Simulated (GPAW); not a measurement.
**KMgH3 (Pm-3m): G0W0 on several meshes in GPAW**

Wanted: mesh dependence and cost of G0W0 for KMgH3 (Pm-3m).

Program: GPAW 26.7.0. Level of theory: LDA and many-body steps on it, plane waves. Results are calculated unless marked as measured.

## (1) The starting structure

It takes space group Pm-3m (No. 221, cubic). The conventional cell has a = 4.025 Å, b = 4.025 Å, c = 4.025 Å, α = 90.00°, β = 90.00°, γ = 90.00°. Nearest to K lie 12 H at 2.85 Å. Nearest to Mg lie 6 H at 2.01 Å. Nearest to H lie 2 Mg at 2.01 Å and 8 H at 2.85 Å and 4 K at 2.85 Å. Farther neighbours are not listed.

Structure file:

```xyz
5
Lattice="4.0250 0.0000 0.0000 0.0000 4.0250 0.0000 0.0000 0.0000 4.0250" Properties=species:S:1:pos:R:3 pbc="T T T"
K     0.0000    0.0000    0.0000
Mg    2.0125    2.0125    2.0125
H     0.0000    2.0125    2.0125
H     2.0125    0.0000    2.0125
H     2.0125    2.0125    0.0000
```

The cell and positions come from the Crystallography Open Database and are kept as given unless a step says otherwise.

## (2) Empty states on the mesh, 4×4×4 mesh, 428 bands

This step: GPAW 26.7.0; DFT, LDA, plane waves, PAW.

The sums over transitions need many empty states on a uniform mesh; this step solves for them.

Input file run.py:

```python
import json
import numpy as np
from gpaw.mpi import world
from gpaw import GPAW

calc = GPAW('gs.gpw').fixed_density(kpts={'size': (4, 4, 4), 'gamma': True},
    parallel={'domain': 1, 'band': 1},
    txt='nscf.txt')
calc.diagonalize_full_hamiltonian(nbands=428)
calc.write('full.gpw', mode='all')
res = {}
kpts = calc.get_ibz_k_points()
res['kpts'] = kpts
res['eigenvalues'] = [calc.get_eigenvalues(kpt=k) for k in range(len(kpts))]
res['n_electrons'] = calc.get_number_of_electrons()

if world.rank == 0:
    with open('result.json', 'w') as f:
        json.dump(res, f, default=lambda x: x.tolist())
```

Command:

```bash
> mpirun -n 4 gpaw python run.py
```

Numbers of over 12 decimals in the logs are rounded to 6 here.

What it wrote:

```text
Diagonalizing LCAO Hamiltonian
Converting LCAO to pw mode
convergence criteria:
- Maximum integral of absolute [eigenst]ate change: 4e-08 eV^2 / valence electron
maximum number of iterations: 100

SCF iterations
|iter     |     time |      energy | eigst |  dens |
|iter:   1|  |             | +1.16 |       |
|iter:   2|  |             | +0.67 |       |
|iter:   3|  |             | +0.20 |       |
[...]
|iter:  18|  |             | -7.28 |       |
|iter:  19|  |             | -7.39 |       |
|iter:  20|  |             | -7.44c|       |
SCF steps: 20
  __  _  _
 | _ |_)|_||  |
 |__||  | ||/\| - 26.7.0

Input parameters:
  mode=PW(ecut=600.0),
  convergence={'density': 1e-06, 'bands': -3},
  gpts=array([24, 24, 24]),
  kpts=MonkhorstPack(size=(4, 4, 4), gamma=True),
  maxiter=100,
  nbands=19,
  occupations=Occupations(name='fermi-dirac', width=0.001, fixmagmom=False),
  parallel={'domain': 1, 'band': 1},
  xc=XC(name='LDA')
Matrix size: 2172x2172
# Writing to full.gpw (mode='all')
  [... matrices ...]

timing:  # [seconds]
  Total: 31.290  # ━━━━━━━━━━━━━━━━━━━━━━━━━━━━━━━━━━━━━━━━━━━━━━━━━━━━━━━━━━
```

Elapsed: 38 s, on 4 MPI ranks of Arm Neoverse V1, shared host; peak memory 2.2 GiB; 2.5 min of CPU time.

Numbers from this step:

| Item | Value |
| --- | --- |
| gap | 2.058 eV |
| k of the valence top | 0.5, 0, 0 |
| k of the conduction bottom | 0.5, 0.5, 0.5 |
| least direct gap | 4.218 eV |
| k points computed | 10 |
| lowest point of the top converged band, above the valence top | 187.9517 eV |

On this mesh the gap is 2.058 eV.

## (3) 4×4×4

G0W0 replaces the xc potential by the self-energy, built once from these orbitals. Only a window of levels is corrected, while the sums run over the empty bands that the input names.

This step: G0W0 on LDA, plane waves, PAW.

Input file run.py:

```python
import json
import numpy as np
from gpaw.mpi import world
from gpaw.response.g0w0 import G0W0

gw = G0W0('full.gpw',
    filename='gw',
    kpts=[0, 4, 9],
    bands=(9, 13),
    ecut=60,
    nbands=68,
    integrate_gamma='WS',
    ppa=True)
gw.calculate()
res = {mode: {k: v for k, v in r.items() if k != 'sigma_eskwn'}
       for mode, r in gw.all_results.items()}

if world.rank == 0:
    with open('result.json', 'w') as f:
        json.dump(res, f, default=lambda x: x.tolist())
```

Command:

```bash
> mpirun -n 4 gpaw python run.py
```

What it wrote:

```text
Using integrator: PointIntegrator
FrequencyGridDescriptor(from 0.000+0.000j to 0.000+27.211j eV, 2 points)
Nonperiodic BCs:  [False False False]
Using integrator: PointIntegrator
FrequencyGridDescriptor(from 0.000+0.000j to 0.000+27.211j eV, 2 points)
Nonperiodic BCs:  [False False False]
  ___  _ _ _
 |   || | | |
 | | || | | |
 |__ ||_____|
 |___|

BZ k-points: Symmetries present (total): 48

  [... matrices ...]
64 k-points: 4 x 4 x 4 Monkhorst-Pack grid + [1/8,1/8,1/8]
10 k-points in the irreducible part of the Brillouin zone
       k-points in crystal coordinates                weights
   0:     0.00000000    0.00000000    0.00000000          1/64
   1:     0.25000000    0.00000000    0.00000000          6/64
   2:     0.25000000    0.25000000    0.00000000         12/64
   3:     0.25000000    0.25000000    0.25000000          8/64
   4:     0.50000000    0.00000000    0.00000000          3/64
   5:     0.50000000    0.25000000    0.00000000         12/64
   6:     0.50000000    0.25000000    0.25000000         12/64
   7:     0.50000000    0.50000000    0.00000000          3/64
   8:     0.50000000    0.50000000    0.25000000          6/64
   9:     0.50000000    0.50000000    0.50000000          1/64

Distributing spins, k-points and bands (1 x 3 x 4) over 4 processes
Number of blocks: 1

Quasi particle states:
k-points (IBZ indices): [0, 4, 9]
Band range: (9, 13)
  [... matrices ...]
Computational parameters:
Plane wave cut-off: 60 eV
Number of bands: 68
Coulomb cutoff: None
Broadening: 0.1 eV

fxc modes: GW
Kernel: RPA
Using Godby-Needs plasmon-pole approximation:
  Fitting energy: i*E0, E0 = 1.000 Hartree
Summing all q:

Calculating screened Coulomb potential
No Coulomb truncation
FrequencyGridDescriptor(from 0.000+0.000j to 0.000+27.211j eV, 2 points)
Removing empty qpoint cache files...

Calculating chi0 body with:
    Ground state adapter containing:
    Number of spins: 1
    Number of kpoints: 64
    Number of irreducible kpoints: 10
    Number of completely occupied states: 11
    Number of partially occupied states: 11
    Occupied states memory: 2.3203125 M / cpu

    Linear response parametrization:
    q_c: [0.0, 0.0, 0.0]
    Number of frequency points: 2
    Planewave cutoff: 60.0
    Number of bands: 68
    Number of planewaves: 81
    Broadening (eta): 1e-06
    comm.size: 4
    kncomm.size: 4
    blockcomm.size: 1

    Memory estimate of potentially large arrays:
        chi0_wGG: 0.200226 M / cpu
Integrating chi0 body.

Symmetries of q_c:
    Direct symmetries (Uq -> q): 48
    Indirect symmetries (TUq -> q): 0
In total 48 allowed symmetries.

  [... matrices ...]
10 groups of equivalent kpoints. 84.375% reduction.

Integral kind: response function
Integrating chi0 head and wings.

Symmetries of q_c:
    Direct symmetries (Uq -> q): 48
    Indirect symmetries (TUq -> q): 0
In total 48 allowed symmetries.

  [... matrices ...]
10 groups of equivalent kpoints. 84.375% reduction.

Integral kind: response function wings

Calculating chi0 body with:
    Ground state adapter containing:
    Number of spins: 1
    Number of kpoints: 64
    Number of irreducible kpoints: 10
    Number of completely occupied states: 11
    Number of partially occupied states: 11
    Occupied states memory: 2.3203125 M / cpu

    Linear response parametrization:
[... the further q-points ...]

Results:
f:      Occupation numbers
eps:     KS-eigenvalues [eV]
vxc:     KS vxc [eV]
exx:     Exact exchange [eV]
sigma:   Self-energies [eV]
dsigma:  Self-energy derivatives
Z:       Renormalization factors
qp:      QP-energies [eV]

k-point 0 (0): (0.000, 0.000, 0.000)                GW
band       f     eps     vxc     exx   sigma  dsigma       Z      qp
                                                                   GW
   9   1.000   0.857 -10.689 -13.952   1.861  -0.254   0.797  -0.261
  10   1.000   0.857 -10.689 -13.952   1.861  -0.254   0.797  -0.261
  11   0.000   6.834  -9.807  -4.917  -3.570  -0.218   0.821   7.918
  12   0.000   6.834  -9.807  -4.917  -3.570  -0.218   0.821   7.918

k-point 1 (4): (0.500, 0.000, 0.000)                GW
band       f     eps     vxc     exx   sigma  dsigma       Z      qp
                                                                   GW
   9   1.000  -1.527 -10.283 -14.321   2.393  -0.280   0.781  -2.812
  10   1.000   1.349 -11.032 -14.256   1.809  -0.253   0.798   0.219
[...]
k-point 2 (9): (0.500, 0.500, 0.500)                GW
band       f     eps     vxc     exx   sigma  dsigma       Z      qp
                                                                   GW
[...]
10   1.000  -0.811 -10.632 -14.545   2.295  -0.274   0.785  -2.080
  11   0.000   3.407 -10.169  -5.895  -3.050  -0.208   0.828   4.420
  12   0.000   6.692  -9.279  -4.456  -3.559  -0.213   0.825   7.735
```

Wall time 26 s (4 MPI ranks); peak memory 1.3 GiB.

This step gave:

| Property | Result |
| --- | --- |
| G0W0 gap on the points computed | 4.201 eV |
| least direct G0W0 gap on the computed points | 6.500 eV |
| Z at the valence top | 0.7981 |
| Z at the conduction bottom | 0.8275 |
| starting gap on the mesh | 2.058 eV |
| k of the valence top | 0.5, 0, 0 |
| k of the conduction bottom | 0.5, 0.5, 0.5 |

The gap on the mesh goes from 2.06 eV to 4.20 eV, a correction of +2.14 eV.

## (4) Empty states on the mesh, 6×6×6 mesh, 78 bands

This step: DFT, LDA, plane waves, PAW.

Input file run.py:

```python
import json
import numpy as np
from gpaw.mpi import world
from gpaw import GPAW

calc = GPAW('gs.gpw').fixed_density(kpts={'size': (6, 6, 6), 'gamma': True},
    nbands=91,
    convergence={'bands': 78},
    txt='nscf.txt')
calc.write('full.gpw', mode='all')
res = {}
kpts = calc.get_ibz_k_points()
res['kpts'] = kpts
res['eigenvalues'] = [calc.get_eigenvalues(kpt=k) for k in range(len(kpts))]
res['n_electrons'] = calc.get_number_of_electrons()

if world.rank == 0:
    with open('result.json', 'w') as f:
        json.dump(res, f, default=lambda x: x.tolist())
```

Command:

```bash
> mpirun -n 4 gpaw python run.py
```

What it wrote:

```text
Diagonalizing LCAO Hamiltonian
Converting LCAO to pw mode
convergence criteria:
- Maximum integral of absolute [eigenst]ate change: 4e-08 eV^2 / valence electron
maximum number of iterations: 100

SCF iterations
|iter     |     time |      energy | eigst |  dens |
|iter:   1|  |             | +4.13 |       |
|iter:   2|  |             | +2.84 |       |
|iter:   3|  |             | +1.68 |       |
[...]
|iter:  10|  |             | -6.50 |       |
|iter:  11|  |             | -7.23 |       |
|iter:  12|  |             | -7.84c|       |
SCF steps: 12
  __  _  _
 | _ |_)|_||  |
 |__||  | ||/\| - 26.7.0

Input parameters:
  mode=PW(ecut=600.0),
  convergence={'bands': 78},
  gpts=array([24, 24, 24]),
  kpts=MonkhorstPack(size=(6, 6, 6), gamma=True),
  maxiter=100,
  nbands=91,
  occupations=Occupations(name='fermi-dirac', width=0.001, fixmagmom=False),
  parallel={},
  xc=XC(name='LDA')
# Writing to full.gpw (mode='all')
  [... matrices ...]

timing:  # [seconds]
  Total: 0.047  # ━━━━━━━━━━━━━━━━━━━━━━━━━━━━━━━━━━━━━━━━━━━━━━━━━━━━━━━━━━━
```

Wall time 25 s (4 MPI ranks); peak memory 0.78 GiB; 1.7 min of CPU time.

Numbers from this step:

```
gap                                                           : 2.058 eV
k of the valence top                                          : 0.5, 0, 0
k of the conduction bottom                                    : 0.5, 0.5, 0.5
least direct gap                                              : 4.218 eV
k points computed                                             : 20
lowest point of the top converged band, above the valence top : 49.74 eV
```

On this mesh the gap is 2.058 eV.

## (5) 6×6×6

This step: G0W0 on LDA, plane waves, PAW.

Input file run.py:

```python
import json
import numpy as np
from gpaw.mpi import world
from gpaw.response.g0w0 import G0W0

gw = G0W0('full.gpw',
    filename='gw',
    kpts=[0, 10, 19],
    bands=(9, 13),
    ecut=60,
    nbands=68,
    integrate_gamma='WS',
    ppa=True)
gw.calculate()
res = {mode: {k: v for k, v in r.items() if k != 'sigma_eskwn'}
       for mode, r in gw.all_results.items()}

if world.rank == 0:
    with open('result.json', 'w') as f:
        json.dump(res, f, default=lambda x: x.tolist())
```

Command:

```bash
> mpirun -n 4 gpaw python run.py
```

What it wrote:

```text
Using integrator: PointIntegrator
FrequencyGridDescriptor(from 0.000+0.000j to 0.000+27.211j eV, 2 points)
Nonperiodic BCs:  [False False False]
Using integrator: PointIntegrator
FrequencyGridDescriptor(from 0.000+0.000j to 0.000+27.211j eV, 2 points)
Nonperiodic BCs:  [False False False]
  ___  _ _ _
 |   || | | |
 | | || | | |
 |__ ||_____|
 |___|

BZ k-points: Symmetries present (total): 48

  [... matrices ...]
216 k-points: 6 x 6 x 6 Monkhorst-Pack grid + [1/12,1/12,1/12]
20 k-points in the irreducible part of the Brillouin zone
       k-points in crystal coordinates                weights
   0:     0.00000000    0.00000000    0.00000000          1/216
   1:     0.16666667    0.00000000    0.00000000          6/216
   2:     0.16666667    0.16666667    0.00000000         12/216
[...]
9:     0.33333333    0.33333333    0.33333333          8/216
          ...
  19:     0.50000000    0.50000000    0.50000000          1/216

Distributing spins, k-points and bands (1 x 3 x 4) over 4 processes
Number of blocks: 1

Quasi particle states:
k-points (IBZ indices): [0, 10, 19]
Band range: (9, 13)
  [... matrices ...]
Computational parameters:
Plane wave cut-off: 60 eV
Number of bands: 68
Coulomb cutoff: None
Broadening: 0.1 eV

fxc modes: GW
Kernel: RPA
Using Godby-Needs plasmon-pole approximation:
  Fitting energy: i*E0, E0 = 1.000 Hartree
Summing all q:

Calculating screened Coulomb potential
No Coulomb truncation
FrequencyGridDescriptor(from 0.000+0.000j to 0.000+27.211j eV, 2 points)
Removing empty qpoint cache files...

Calculating chi0 body with:
    Ground state adapter containing:
    Number of spins: 1
    Number of kpoints: 216
    Number of irreducible kpoints: 20
    Number of completely occupied states: 11
[...]
comm.size: 4
    kncomm.size: 4
    blockcomm.size: 1

    Memory estimate of potentially large arrays:
        chi0_wGG: 0.200226 M / cpu
Integrating chi0 body.

Symmetries of q_c:
    Direct symmetries (Uq -> q): 48
    Indirect symmetries (TUq -> q): 0
In total 48 allowed symmetries.

  [... matrices ...]
20 groups of equivalent kpoints. 90.740741% reduction.

Integral kind: response function
Integrating chi0 head and wings.

Symmetries of q_c:
    Direct symmetries (Uq -> q): 48
    Indirect symmetries (TUq -> q): 0
In total 48 allowed symmetries.

  [... matrices ...]
20 groups of equivalent kpoints. 90.740741% reduction.

Integral kind: response function wings

Calculating chi0 body with:
    Ground state adapter containing:
    Number of spins: 1
    Number of kpoints: 216
    Number of irreducible kpoints: 20
    Number of completely occupied states: 11
    Number of partially occupied states: 11
[... the further q-points ...]

Results:
f:      Occupation numbers
eps:     KS-eigenvalues [eV]
vxc:     KS vxc [eV]
exx:     Exact exchange [eV]
sigma:   Self-energies [eV]
dsigma:  Self-energy derivatives
Z:       Renormalization factors
qp:      QP-energies [eV]

k-point 0 (0): (0.000, 0.000, 0.000)                GW
band       f     eps     vxc     exx   sigma  dsigma       Z      qp
                                                                   GW
   9   1.000   0.857 -10.689 -13.949   1.854  -0.255   0.797  -0.263
  10   1.000   0.857 -10.689 -13.949   1.854  -0.255   0.797  -0.263
  11   0.000   6.834  -9.807  -4.920  -3.566  -0.218   0.821   7.919
[...]
k-point 1 (10): (0.500, 0.000, 0.000)                GW
band       f     eps     vxc     exx   sigma  dsigma       Z      qp
                                                                   GW
[...]
k-point 2 (19): (0.500, 0.500, 0.500)                GW
band       f     eps     vxc     exx   sigma  dsigma       Z      qp
                                                                   GW
[...]
11   0.000   3.407 -10.169  -5.909  -3.039  -0.208   0.828   4.418
  12   0.000   6.692  -9.279  -4.456  -3.557  -0.212   0.825   7.737
```

Elapsed: 1.8 min, on 4 MPI ranks; peak memory 1.7 GiB; 7.1 min of CPU time.

Numbers from this step:

| Item | Value |
| --- | --- |
| G0W0 gap on the points computed | 4.202 eV |
| least direct G0W0 gap on the computed points | 6.498 eV |
| Z at the valence top | 0.7982 |
| Z at the conduction bottom | 0.8277 |
| starting gap on the mesh | 2.058 eV |
| k of the valence top | 0.5, 0, 0 |
| k of the conduction bottom | 0.5, 0.5, 0.5 |

Against G0W0 in GPAW (4×4×4 mesh, 68 bands, screening to 60 eV, Godby-Needs plasmon pole), the gap moves by +0.001 eV.

## (6) Side by side

Times are wall times on 4 MPI ranks of Arm Neoverse V1, shared host, good to a factor of about two.

| run | mesh | bands | screening cutoff (eV) | DFT gap (eV) | gap on the mesh (eV) | direct (eV) | time |
| --- | --- | --- | --- | --- | --- | --- | --- |
| 4×4×4 | 4×4×4 | 68 | 60 | 2.058 | 4.201 | 6.500 | 26 s |
| 6×6×6 | 6×6×6 | 68 | 60 | 2.058 | 4.202 | 6.498 | 1.8 min |

## (7) Outcome

| Property | Result |
| --- | --- |
| 4×4×4 | 4.201 eV |
| 6×6×6 | 4.202 eV |
| known limits | not at the basis limit; coarse k mesh |

**Reading.** 6×6×6: no change against 4×4×4. Bands and cutoff are finite, so the gap is not at the basis limit. The miss can reach some tenths of an eV and take either sign; the mesh is an error of its own. These stock PAW sets were not made for GW. In the G0W0 runs levels were corrected at 3 k points alone, so a gap called «on the mesh» is the least over those, and an edge elsewhere would be missed. The 4×4×4 mesh is coarse for this cell, which bears on the long-range parts of exchange and screening. This is the ideal cubic cell; many perovskites, halides above all, are cubic only on average, and local tilts or off-centring can widen the gap.

[Paths, hosts, dates, memory and timing lines, banners, echoed tables and standing remarks are left out of the program output.]

[Logs are printed without paths, hosts, clocks, repeated set-up lines and the standing remarks that a program may print on its own settings, such as how far it seeks lower states.]

[Runs of the session that timed out or met a known fault of the program may be left out.]

[Hosts, paths, dates, database ids (printed as entryN), source tags and the programs' standing remarks are cut or masked in the printed files.]
